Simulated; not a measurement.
# Si_Ca in CaO (Fm-3m), charge 0, part 2 of 2

One charge state (0) of a substitutional impurity in CaO (Fm-3m), run in a cell of 54 host atoms with 1 Ca taken out and 1 Si put in.

Plane-wave PAW DFT, r2SCAN; relaxation and single points of a defect supercell.

So far. Step 2 (Geometry, r2SCAN): Among the atoms that came to bonding distance: O32–Si51 1.83 Å (from 2.40); O44–Si51 1.83 Å (from 2.40); O50–Si51 1.83 Å (from 2.40).

### 3. Levels and charges at this geometry

Level of this step: plane-wave PAW DFT, r2SCAN; single point of a neutral defect supercell on the structure relaxed with r2SCAN; PAW set soft_1.

Defect states can disperse in a cell of this size, so the energy is taken again at a 2×2×2 shifted mesh, on the relaxed structure. This run also reports how far each state near the gap is spread.

The sampling is now a 2×2×2 shifted mesh.

The input, q0.point/input.yaml:

```yaml
crystal:
  checkpoint: "../q0.relax.run"
  host: checkpoint
basis:
  ecutwfc: 500
  xc_grid: 2
hamiltonian:
  xc: r2scan
  pseudopotentials: { kind: paw, paw: { folder: soft_1 } }
kpoints:
  mp_grid: { grid: [2, 2, 2], shift: [0.5, 0.5, 0.5] }
scf:
  occupations: { method: fermi_dirac, width: 0.01 }
  max_iter: 100
output:
  forces: true
  eigenvalues: true
  charged_corrections:
    epsilon: 3.85
    static_epsilon: 16.67
    defect_position: [0.666667, 0.666667, 0.333333]
  eigenstates: { localisation: true }
  populations: true
  band_densities: [{ bands: [v1, v1] }, { bands: [c1, c1] }]
  write_density: true
  write_potential: true
  volumetric_format: npy
  elf: true
checkpoint:
  read: "../q0.relax.run"
  write: "../q0.point.run"
  compress: false
  write_wavefunctions: false
  write_every: 100000
```

The run is started by

```console
$ dft run input.yaml --threads 4 --pin off --max-ram 15073MiB --backend cpu --events-out ev --progress --plain --runs-dir out
```

Numbers of over 12 decimals in the logs are rounded to 6 here.

The log of the run:

```text
[...]
crystal.checkpoint: the structure is that of <dir>, a `relax` run, at its step 12: its result, under r2scan at a charge of 0 e; 54 atoms read, 0 with a starting moment; crystal.structure_sha256 for this input is
[...]
Crystal: 54 atoms, lattice volume = 744.345 Å³
Basis set: ecut = 500 eV, 18883 PW (Γ), exchange–correlation on 150×150×150 points (8 copies of the dense FFT grid, shifted against one another)
Bands: 267, of which v1, the nominal top of the filled ones, is band 213 counted from 1 (212 counted from 0)
Symmetry: 1 space group operations
[...]
k-points: 4 of 8 (time reversal used)
[...]
Stability of the state it starts from, as read at its close in the unpolarized treatment: not read negative (Ritz values of 1 − χ₀K, real part plus size of imaginary part, from 1.0 to 1.6, by its mixing steps under no symmetry)
[...]
SCF iter   6: F=-63452.944520 eV  HF=-63452.944520 eV  |F-HF|=3.16e-9  |Δ(HF+E_count)|=   3.33e-7  Δρ=2.22e-6  dr2=4.25e-8  dr2_τ=3.33e-9  ethr=2.35e-11  ⟨swp⟩=19.5  Hψ=9170  notcnv=0
SCF 1 converged in 6 iterations: F = -63452.944520 eV  dr2 = 4.25e-8
[...]
SCF converged after 6 iterations
Free energy (F): -63452.944520 eV
[...]
Internal energy: -63452.944520 eV  (E = F + TS)
E sigma→0 (E₀):  -63452.944520 eV
Fermi energy:    10.946987 eV
[...]
--- Forces (eV/Å), atoms counted from 1 ---
  atom   1  Ca    -0.01079163    -0.01016082    -0.00902769
  atom   2  O     -0.00675134    -0.00606812    -0.00142121
  [... 25 atoms left out ...]
  atom  28  O     -0.03232929    -0.03083475    -0.03730095
  [... 3 atoms left out ...]
  atom  32  O     -0.01972435    -0.06181567    -0.00976535
  [... 1 atom left out ...]
  atom  34  O      0.03419040    -0.00017279     0.03177033
  atom  35  Ca    -0.00477575     0.00234149     0.00362891
  [... 8 atoms left out ...]
  atom  44  O     -0.06257691    -0.02066673    -0.00954167
  [... 1 atom left out ...]
  atom  46  O      0.00016729     0.03386325     0.02959088
  atom  47  Ca     0.00389960    -0.00362009     0.00440444
  [... 2 atoms left out ...]
  atom  50  O      0.01144677     0.01057302     0.05955358
  atom  51  Si     0.04271334     0.04360960    -0.04507009
  [... 1 atom left out ...]
  atom  53  Ca     0.00088208     0.00232362    -0.00440175
  [... 1 atom left out ...]
  max |Σ_I F_I| component: 1.06e-2 eV/Å
--- Band table (eV) ---
[...]
[... further k-points left out ...]
--- Löwdin populations: 54 sites ---
  site symbol       q [e]
     0     Ca      8.3328
     1      O      7.3647
  [... 25 atoms left out ...]
    27      O      7.3522
  [... 3 atoms left out ...]
    31      O      7.1129
  [... 1 atom left out ...]
    33      O      7.3523
    34     Ca      8.3383
  [... 8 atoms left out ...]
    43      O      7.1129
  [... 1 atom left out ...]
    45      O      7.3524
    46     Ca      8.3383
  [... 2 atoms left out ...]
    49      O      7.1136
    50     Si      3.3852
  [... 1 atom left out ...]
    52     Ca      8.3388
  [... 1 atom left out ...]
  spilling = 0.018258 (of n_electrons = 426.000000)
--- Band densities, each state counted as filled ---
  window                                       electrons  max residual (eV)  cut levels
  bands: [v1, v1]                               2.000000             3.1e-9           0
  bands: [c1, c1]                               2.000000             5.5e-5           0
```

The job ended after 1.7 min (4 threads of Arm Neoverse V2, shared host; peak memory 4.7 GiB).

Reading the cycles: dr2 is the Hartree energy of the density residual (eV), the measure of convergence; HF is the Harris–Foulkes estimate of the energy, which meets the free energy F at convergence.

Under r2SCAN at a 2×2×2 shifted mesh the largest force component on this structure is 0.06 eV/Å.

States next to the filling edge at the first k-point, on the run's own zero (eigenstates.tsv). The participation number counts the atoms that a state is spread over, of 54; bands count from 0.

```
spin  band  energy (eV)  occupation  participation  largest share on  share
both   207        7.030        2.00           13.6               O34   0.16
both   208        7.095        2.00           17.2               O46   0.13
both   209        7.128        2.00           20.4               O28   0.12
both   210        7.271        2.00            9.6               O28   0.28
both   211        7.298        2.00            9.2               O46   0.22
both   212       10.000        2.00            4.5              Si51   0.43
both   213       12.064        0.00           43.9               Ca5   0.03
both   214       12.084        0.00           43.3              Ca25   0.03
both   215       12.086        0.00           43.7              Ca27   0.03
both   216       12.481        0.00           39.2               Ca1   0.05
both   217       12.546        0.00           40.0               Ca7   0.06
```

Under r2SCAN at the first k-point of a 2×2×2 shifted mesh, the highest filled state is spread over 4 of 54 atoms, and the lowest empty one, 2.06 eV above it, is spread over 44 of 54 atoms.

Valence electrons by atom (Löwdin), nearest atoms first, with the excess over far atoms of the same element, which can also hold differences between inequivalent host sites (the log counts sites from 0):

```
atom  distance from the centre (Å)  electrons  excess
Si51                          0.51      3.385       -
 O44                          2.10      7.113  -0.253
 O32                          2.12      7.113  -0.253
 O50                          2.12      7.114  -0.253
 O46                          2.69      7.352  -0.014
 O28                          2.70      7.352  -0.014
 O34                          2.71      7.352  -0.014
Ca53                          3.25      8.339   0.004
```

Smooth density of the highest filled band in the ac plane at fractional y = 0.667, through the centre, with atoms of Ca and Si within 0.45 Å of it.

Ten steps, logarithmic in the rise over the least value, from '_' (0.00 Å⁻³) to '@' (0.35 Å⁻³), each cell a mean:
```
__________________________________________________________
__________________________________________________________
__________________________________________________________
__________________________________________________________
__________________________________________________________
__________________________________________________________
__________________________________________________________
__________________________________________________________
__________________________________________________________
__________________________________________________________
____________________________..........____________________
__________________________..::--------::..________________
__________________________..--==++**++++==::______________
__________________________..--++##%%%%##**==::..__________
__________________________..--++##@@@@@@%%##++::__________
____________________________::==##@@@@@@@@%%##==..________
______________________________::++##%%%%%%%%##++::________
________________________________..==++++++++++==::________
____________________________________::::::::::::..________
__________________________________________________________
__________________________________________________________
__________________________________________________________
____________________________________....______________....
..____________________________________....______________..
```
Columns run along a (10.2 Å), rows up along c (10.2 Å). Atoms in or near the plane, at fractional coordinates: Ca at (0.01, 0.99), Ca at (0.00, 0.34), Ca at (0.00, 0.66), Ca at (0.33, 0.00), Ca at (0.34, 0.34), Ca at (0.35, 0.65), Ca at (0.67, 0.99), Si at (0.69, 0.27), Ca at (0.67, 0.65).

Smooth density of the lowest empty band in the ac plane at fractional y = 0.667, through the centre, with atoms of Ca and Si within 0.45 Å of it.

Ten steps, logarithmic in the rise over the least value, from '_' (0.01 × 1e-2 Å⁻³) to '@' (1.10 × 1e-2 Å⁻³), each cell a mean:
```
@@@@@@%%######%%@@@@@@@@@@%%######%%@@@@@@@@%%##****##%%@@
%%%%%%%%########%%%%%%@@@@%%########%%%%@@@@%%##******##%%
######******####**##################****##%%%%##**********
****##************************####****++**######**********
**********************++++++****####**++****############**
########******######****++++++**##%%%%******########%%%%%%
@@%%##########%%%%@@%%##********##@@@@%%%%########%%@@@@@@
@@@@@@########%%@@@@@@%%%%##**####%%@@@@@@@@%%######@@@@@@
@@@@@@%%########@@@@@@@@@@%%####%%@@@@@@@@@@%%##**####@@@@
@@@@@@%%####****##%%%%%%%%%%########%%%%@@@@##********##%%
##%%%%####**********######**************##%%##************
****######******************++++++++++++++######**********
****##############**********++========--==++**########****
##############%%%%%%####**++++==----::::--==++**##%%%%%%%%
@@%%####**##%%@@@@@@@@%%##**++==--::......--==++**##@@@@@@
@@@@%%##****##%%@@@@@@@@##**++==--::....__::--==++**%%@@@@
@@@@@@%%******##%%@@@@@@%%**++====--::..__..--====++**%%@@
%%@@@@%%##******##%%@@@@%%##**++======::__..----==++++**##
##########**********########****++++====--------==++++++**
************************##********++============--==++++**
************######******************++======++======++****
##********####%%%%%%####********##%%%%**++++++++++++**####
%%%%##**####%%@@@@@@@@%%##******##@@@@@@%%**********##%%@@
@@@@%%######%%@@@@@@@@@@%%########@@@@@@@@@@##******%%@@@@
```
Columns run along a (10.2 Å), rows up along c (10.2 Å). Atoms in or near the plane, at fractional coordinates: Ca at (0.01, 0.99), Ca at (0.00, 0.34), Ca at (0.00, 0.66), Ca at (0.33, 0.00), Ca at (0.34, 0.34), Ca at (0.35, 0.65), Ca at (0.67, 0.99), Si at (0.69, 0.27), Ca at (0.67, 0.65).

ELF in the ac plane at fractional y = 0.667, through the centre, with atoms of Ca and Si within 0.45 Å of it. It is the smooth field of the valence electrons, not physical close to the nuclei.

Ten even steps from '_' (0.03) to '@' (0.99), each cell a mean:
```
##%%%%==______::##%%%%%%##..______++%%%%%%%%++______..**%%
%%%%%%++________::**%%%%**..______..++##%%%%++..______..++
::====::____....____::--::____....____::====::____....____
__________________________________________________________
____....________________....________________..____________
--____....____::====..__....____..====::____....____--++++
%%++..______..**%%%%##==________==##%%%%++..________**%%%%
##%%**________++%%%%%%%%==______--%%%%%%%%**..______++%%%%
%%%%%%--______::##%%##%%%%::______**%%##%%%%==______..**%%
##%%##--____..__::**%%%%%%==______..**%%%%%%++____..__..++
::----..____....__..--++++::__________--++++::____....____
__________________________________________________________
____....________..____________..--====::______________..__
--____....__..++**++--________--##@@@@%%++::______..==****
%%++..______::##%%%%%%++______--%%@@@@@@@@**::____..**%%%%
##%%++______..**%%####%%++____..**%%@@@@@@%%++..____++%%##
%%%%##::______::##%%%%%%##..____::++**##%%**++::..__..**%%
####**::____..__..++####**..__..::::----==--::::::..__..++
..::::______::..____..::::____..::::::::::::::::::::..____
________________________________........::====::......____
____....________________....____________..--==--..________
::____::..__..==**++::__..::..__..====::__..--==..__..--==
%%++..______::##%%%%##==________--##%%%%++....::..__==##%%
##%%**..____..**%%##%%%%==______--%%%%##%%**..______--%%%%
```
Columns run along a (10.2 Å), rows up along c (10.2 Å). Atoms in or near the plane, at fractional coordinates: Ca at (0.01, 0.99), Ca at (0.00, 0.34), Ca at (0.00, 0.66), Ca at (0.33, 0.00), Ca at (0.34, 0.34), Ca at (0.35, 0.65), Ca at (0.67, 0.99), Si at (0.69, 0.27), Ca at (0.67, 0.65).

From the caveats of place-levels on the r2SCAN run of this state at a 2×2×2 shifted mesh, each cut to its opening words:

- charge 0: its alignment with the host at atomic sites is doubtful: the cell is too small to show whether the defect's potential has decayed: take a larger one
- charge 0: the far atoms show a dipole or second moment of the defect's charge, for which the correction takes or leaves out 0.224 eV: further moments aren't read, and [...]

### 4. What came out

```
charge                                                                 : 0
total moment                                                           : none, the run has no spin polarisation
energy gained in the first finished relaxation of this state as set up : 1.72 eV, from the randomly displaced start
largest displacement from the ideal sites                              : 0.51 Å
neighbours of Si51                                                     : O 1.83, O 1.83, O 1.83, O 3.02, O 3.02, O 3.02 Å
move of Si51 off its site                                              : 0.51 Å
highest filled state at the first k-point                              : spread over 4 of 54 atoms
lowest empty state at the first k-point                                : 2.06 eV above it, spread over 44 of 54 atoms
```

**Reading.** At charge 0 the cell relaxes by 1.72 eV from its start (a figure that depends in part on that start) in its first finished relaxation; after the last one (r2SCAN) atoms stand up to 0.51 Å from the ideal sites; at the first k-point the highest filled state is spread over 4 of 54 atoms and the lowest empty one lies 2.06 eV above it. place-levels (r2SCAN) holds charge 0 at 0 μB, and puts (+1/0) at 3.14 eV and (0/−1) at 4.23 eV (with band filling) above the valence top, with a gap of 4.20 eV. The energy fell by 1.722 eV from the randomly displaced start; against the sites as typed, Si51 ends farthest off, by 0.51 Å, once the mean shift is taken out. What this leaves open: r2SCAN makes the gap too small and tends to spread out bound carriers.

[Logs are printed without paths, hosts, clocks, repeated set-up lines and the standing remarks that a program may print on its own settings, such as how far it seeks lower states.]

[Hosts, paths, dates, database ids (printed as entryN), source tags and the programs' standing remarks are cut or masked in the printed files.]

[A defect's name tells the site on which it was built; relaxed atoms can leave that site.]

[For some hosts the program warned that the k-mesh of the response run may be too coarse for force constants and the static dielectric constant; such warnings are not shown here.]
